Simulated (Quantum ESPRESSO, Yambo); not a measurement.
# PbI2 (P-3m1): G0W0 with Yambo, start to end, part 3 of 3

Aim: the G0W0 gap of PbI2 (P-3m1) on PBE, step by step.

Quantum ESPRESSO 7.5 and Yambo 5.3.0; PBE and many-body steps on it, plane waves. Known limits of the many-body steps: not at the basis limit; no spin-orbit coupling; coarse k mesh.

So far. Step 3 (Bands along the symmetry lines): The gap is 2.224 eV, as in the run before at this level. Step 4 (Empty states on the mesh, 3×3×2 mesh, 220 bands): On this mesh the gap is 2.224 eV.

## (6) Screening and self-energy, 3×3×2 mesh, 220 bands, screening to 129.3 eV

Now the one-shot GW correction: screening in the RPA, then the self-energy of the levels asked for.

This step: G0W0 on PBE, plane waves, norm-conserving pseudopotentials.

File gw1.in:

```
HF_and_locXC
gw0
dyson
ppa
em1d
rim_cut
RandQpts= 1000000
RandGvec= 1 RL
EXXRLvcs= 76 Ry
VXCRLvcs= 304 Ry
Chimod= "HARTREE"
% BndsRnXp
 1 | 220 |
%
NGsBlkXp= 9.5 Ry
% LongDrXp
 1 | 1 | 1 |
%
% GbndRnge
 1 | 220 |
%
DysSolver= "n"
ExtendOut
PPAPntXp= 27.21138 eV
% QPkrange
 2 | 2 | 35 | 38 |
 1 | 1 | 35 | 38 |
%
```

Command:

```bash
> OMP_NUM_THREADS=1 mpirun -n 4 yambo -F gw1.in -J gw1 -C gw1 > gw1.log
```

The log of the run:

```text
 Yambo, version 5.3.0

 [02] CORE Variables Setup
 =========================

  [... cell, symmetries and grids as in the set-up ...]

  [02.05] Energies & Occupations
  ==============================

  [X] === General ===
  [X] Electronic Temperature                        :  0.000000  0.000000 [eV K]
  [X] Bosonic    Temperature                        :  0.000000  0.000000 [eV K]
  [X] Finite Temperature mode                       : no
  [X] El. density                                   :  0.57432E+24 [cm-3]
  [X] Fermi Level                                   :  6.513593 [eV]

  [X] === Gaps and Widths ===
  [X] Conduction Band Min                           :  2.224238 [eV]
  [X] Valence Band Max                              :  0.000000 [eV]
  [X] Filled Bands                                  :   36
  [X] Empty Bands                                   :   37  220
  [X] Direct Gap                                    :  2.224238 [eV]
  [X] Direct Gap localized at k                     :  2
  [X] Indirect Gap                                  :  2.224238 [eV]
  [X] Indirect Gap between kpts                     :  2  2
  [X] Last valence band width                       :  0.712470 [eV]
  [X] 1st conduction band width                     :  2.091030 [eV]

 [03] Transferred momenta grid and indexing
 ==========================================

 IBZ Q-points                                      :   6
 BZ  Q-points                                      :  18

 K/Q-points units:
 rlu = crystal or reduced units; cc = cartesian coordinates; iku = interal k-units

 Q [1]          [rlu]:  0.000000  0.000000  0.000000
 Q [2]          [rlu]:  0.000000  0.000000 -0.500000
 Q [3]          [rlu]:  0.30842E-17  0.33333       0.0000
 Q [4]          [rlu]:  0.30842E-17  0.33333     -0.50000
 Q [5]          [rlu]:  0.333333  0.333333  0.000000
 Q [6]          [rlu]:  0.333333  0.333333 -0.500000

 [04] Coloumb potential Random Integration (RIM)
 ===============================================

  [04.01] RIM initialization
  ==========================

  * Diagonal components only detected *

  8 x (sBL volume)        :  0.130312 [a.u.]
  sBZ random points       :  1000000
  Points outside the sBZ  :   7994252
  RL volume               :  0.293202 [a.u.]
  Integrated volume       :  0.293413 [a.u.]

  [04.02] RIM integrals
  =====================

  Gamma point sphere radius             :  0.091963 [a.u.]
  Points outside the sphere             :   799529
  [Int_sBZ(q=0) 1/q^2]*(Vol_sBZ)^(-1/3) =:  7.706549
                                 should be <:  7.795600

  Summary of Coulomb integrals for non-metallic bands |Q|[au] RIM/Bare

  Q [1] 0.100000E-4 0.988577 * Q [2] 0.238277 1.019281
  Q [3] 0.280958 1.076476 * Q [4] 0.368393 1.046958
  Q [5] 0.486633 1.027045 * Q [6] 0.541837 1.021640

 [05] Dipoles
 ============

  [05.01] Setup: observables and procedures
  =========================================

  [WARNING] [x,Vnl] slows the Dipoles computation. To neglect it rename the ns.kb_pp file

 [06] Dynamic Dielectric Matrix (PPA)
 ====================================

 [WR./gw1//ndb.pp]---------------------------------------------------------------
  Brillouin Zone Q/K grids (IBZ/BZ)                :   6  18   6  18
  RL vectors                                       :  11295 [WF]
  Coulomb cutoff potential                         : none
  Electronic Temperature                           :  0.000000 [K]
  Bosonic    Temperature                           :  0.000000 [K]
  PPA    diel. fun.  energies                      : Perdew, Burke & Ernzerhof(X)+Perdew, Burke & Ernzerhof(C)
  wavefunctions                                    : Perdew, Burke & Ernzerhof(X)+Perdew, Burke & Ernzerhof(C)
  Global Gauge                                     : length
  X matrix size                                    :   451
  X band range                                     :    1  220
  X e/h energy range                               : -1.000000 -1.000000 [eV]
  X Time ordering                                  : R
  X Hxc Kernel                                     : HARTREE
  X Drude frequency                                :  0.000000  0.000000
  X poles                                          :  100.0000 [o/o]
  RL vectors in the sum                            :  11295
  [r,Vnl] included                                 : yes
  Field direction                                  :  0.577350E-5  0.577350E-5  0.577350E-5
  BZ energy Double Grid                            : no
  BZ energy DbGd points                            : 0
  BZ Q point size factor                           : -1.000000
  X Optical Averaged directions                    : none

 [07] Local Exchange-Correlation + Non-Local Fock
 ================================================

 [VXC] Plane waves :   75703
 [EXS] Plane waves :   9487

 QP @ state[ 1 ] K range:  1  2
 QP @ state[ 1 ] b range:   35   38

 [xc] Functional : Perdew, Burke & Ernzerhof(X)+Perdew, Burke & Ernzerhof(C)
 [xc] LIBXC used to calculate xc functional
  PP Number of Atomic Species                      :  2
  NLCC RL compoments                               :   75703
  PP Number of Atomic Species                      :  2
  NLCC RL compoments                               :   75703

 [xc] E_xc :  -59.59089 [Ha]
      E_xc :  -119.1818 [Ry]

  Local XC kind (lXC) : Perdew, Burke & Ernzerhof(X)+Perdew, Burke & Ernzerhof(C)
  Non-Local XC kind (nlXC) : Hartree-Fock

  Corrections @ K [1] :  [eV]
 <35|nlXC|35> = -16.16708 -0.43964E-17 <35|lXC|35> = -13.43631  0.56645E-15
 <36|nlXC|36> = -16.02942  0.14823E-16 <36|lXC|36> = -13.52799  0.37763E-15
 <37|nlXC|37> = -6.517326 -0.33591E-17 <37|lXC|37> = -10.16611  0.18882E-15
 <38|nlXC|38> = -7.361508  0.21165E-17 <38|lXC|38> = -11.22060  0.47204E-16

  Corrections @ K [2] :  [eV]
 <35|nlXC|35> = -16.25762 -0.83207E-17 <35|lXC|35> = -13.60972 -0.48311E-16
 <36|nlXC|36> = -15.75399  0.79596E-17 <36|lXC|36> = -13.92870 -0.94408E-16
 <37|nlXC|37> = -6.330308 -0.39907E-18 <37|lXC|37> = -9.980964 -0.23602E-16
 <38|nlXC|38> = -7.168851  0.94863E-17 <38|lXC|38> = -10.94681 -0.47204E-16

 [08] Dyson equation: Newton solver
 ==================================

  [08.01] G0W0 (W PPA)
  ====================

  [  GW  ] Bands range     :    1  220
  [GW/PPA] G damping       :  0.100000 [eV]

  QP @ state[ 1 ] K range:  1  2
  QP @ state[ 1 ] b range:   35   38

   Sc/G bands                                       :    1  220
   Sc/G damping                                     :  0.100000 ev
   Sc bands terminator                              : no
   Sx RL components                                 :   9487

   QP @ state[ 1 ] K range                          :  1  2
   QP @ state[ 1 ] b range                          :   35   38
   GF energies kind                                 : Perdew, Burke & Ernzerhof(X)+Perdew, Burke & Ernzerhof(C)
   GF WF`s kind                                     : Perdew, Burke & Ernzerhof(X)+Perdew, Burke & Ernzerhof(C)
   Xs energies kind                                 : Perdew, Burke & Ernzerhof(X)+Perdew, Burke & Ernzerhof(C)
   Xs WF`s kind                                     : Perdew, Burke & Ernzerhof(X)+Perdew, Burke & Ernzerhof(C)

 [11] Game Over & Game summary
```

Numbers from this step:

| Property | Result |
| --- | --- |
| G0W0 gap on the points computed | 3.052 eV |
| starting gap on the mesh | 2.224 eV |
| k of the valence top | 0, 0, -0.5 |
| k of the conduction bottom | 0, 0, -0.5 |
| least direct G0W0 gap on the computed points | 3.052 eV |
| Z at the valence top | 0.8041 |
| Z at the conduction bottom | 0.8246 |

The gap on the mesh goes from 2.22 eV to 3.05 eV, a correction of +0.83 eV.

Limits: finite bands, cutoff and mesh; no spin-orbit coupling; coarse k mesh. v1 is the top filled band, c1 the lowest empty one. Levels before and after the correction, in eV, zero at the valence-band top of each column:

```tsv
	conduction bottom	valence top
Kohn-Sham	2.22	0.00
G0W0	3.05	0.00
```

```tsv
	level	energy (eV)
Kohn-Sham	(0 0 -0.5) v2	-0.757
Kohn-Sham	(0 0 -0.5) v1	0.000
Kohn-Sham	(0 0 -0.5) c1	2.224
Kohn-Sham	(0 0 -0.5) c2	3.181
G0W0	(0 0 -0.5) v2	-0.939
G0W0	(0 0 -0.5) v1	0.000
G0W0	(0 0 -0.5) c1	3.052
G0W0	(0 0 -0.5) c2	4.136
```

## (7) Where the time went

Times are wall times on the hardware named with each run, good to a factor of about two.

```tsv
step	time	memory (GiB)
ground state	35 s	0.6
bands along the symmetry lines	24 s	0.43
empty states on the mesh	50 s	0.96
```

## (8) What came out

| Quantity | Value |
| --- | --- |
| PBE gap | 2.22 eV, direct |
| G0W0 gap on the mesh | 3.05 eV |
| GW settings | 3×3×2 mesh, 220 bands, screening to 129.3 eV, Godby-Needs plasmon pole |
| known limits | not at the basis limit; no spin-orbit coupling; coarse k mesh |

In words: G0W0 moves the gap on the mesh from 2.22 eV to 3.05 eV (+0.83 eV), with Z of 0.80 and 0.82 at the edges. Only 2 of the mesh's irreducible points were corrected, so a valley elsewhere could overtake. The dearest step here is «screening and self-energy». Bands and cutoff are finite, so the gap is not at the basis limit. The miss can reach some tenths of an eV and take either sign; the mesh is an error of its own. In the G0W0 run levels were corrected at 2 k points alone, so a gap called «on the mesh» is the least over those, and an edge elsewhere would be missed. The 3×3×2 mesh is coarse for this cell, which bears on the long-range parts of exchange and screening. Where an edge is built on 6p states of lead, bismuth or thallium, scalar-relativistic gaps usually stand too wide, by a few tenths to over one eV. The many-body steps are scalar-relativistic: spin-orbit coupling is not in them.

[Paths, hosts, dates, memory and timing lines, banners, echoed tables and standing remarks are left out of the program output.]

[Logs are printed without paths, hosts, clocks, repeated set-up lines and the standing remarks that a program may print on its own settings, such as how far it seeks lower states.]

[Runs of the session that timed out or met a known fault of the program may be left out.]

[Hosts, paths, dates, database ids (printed as entryN), source tags and the programs' standing remarks are cut or masked in the printed files.]
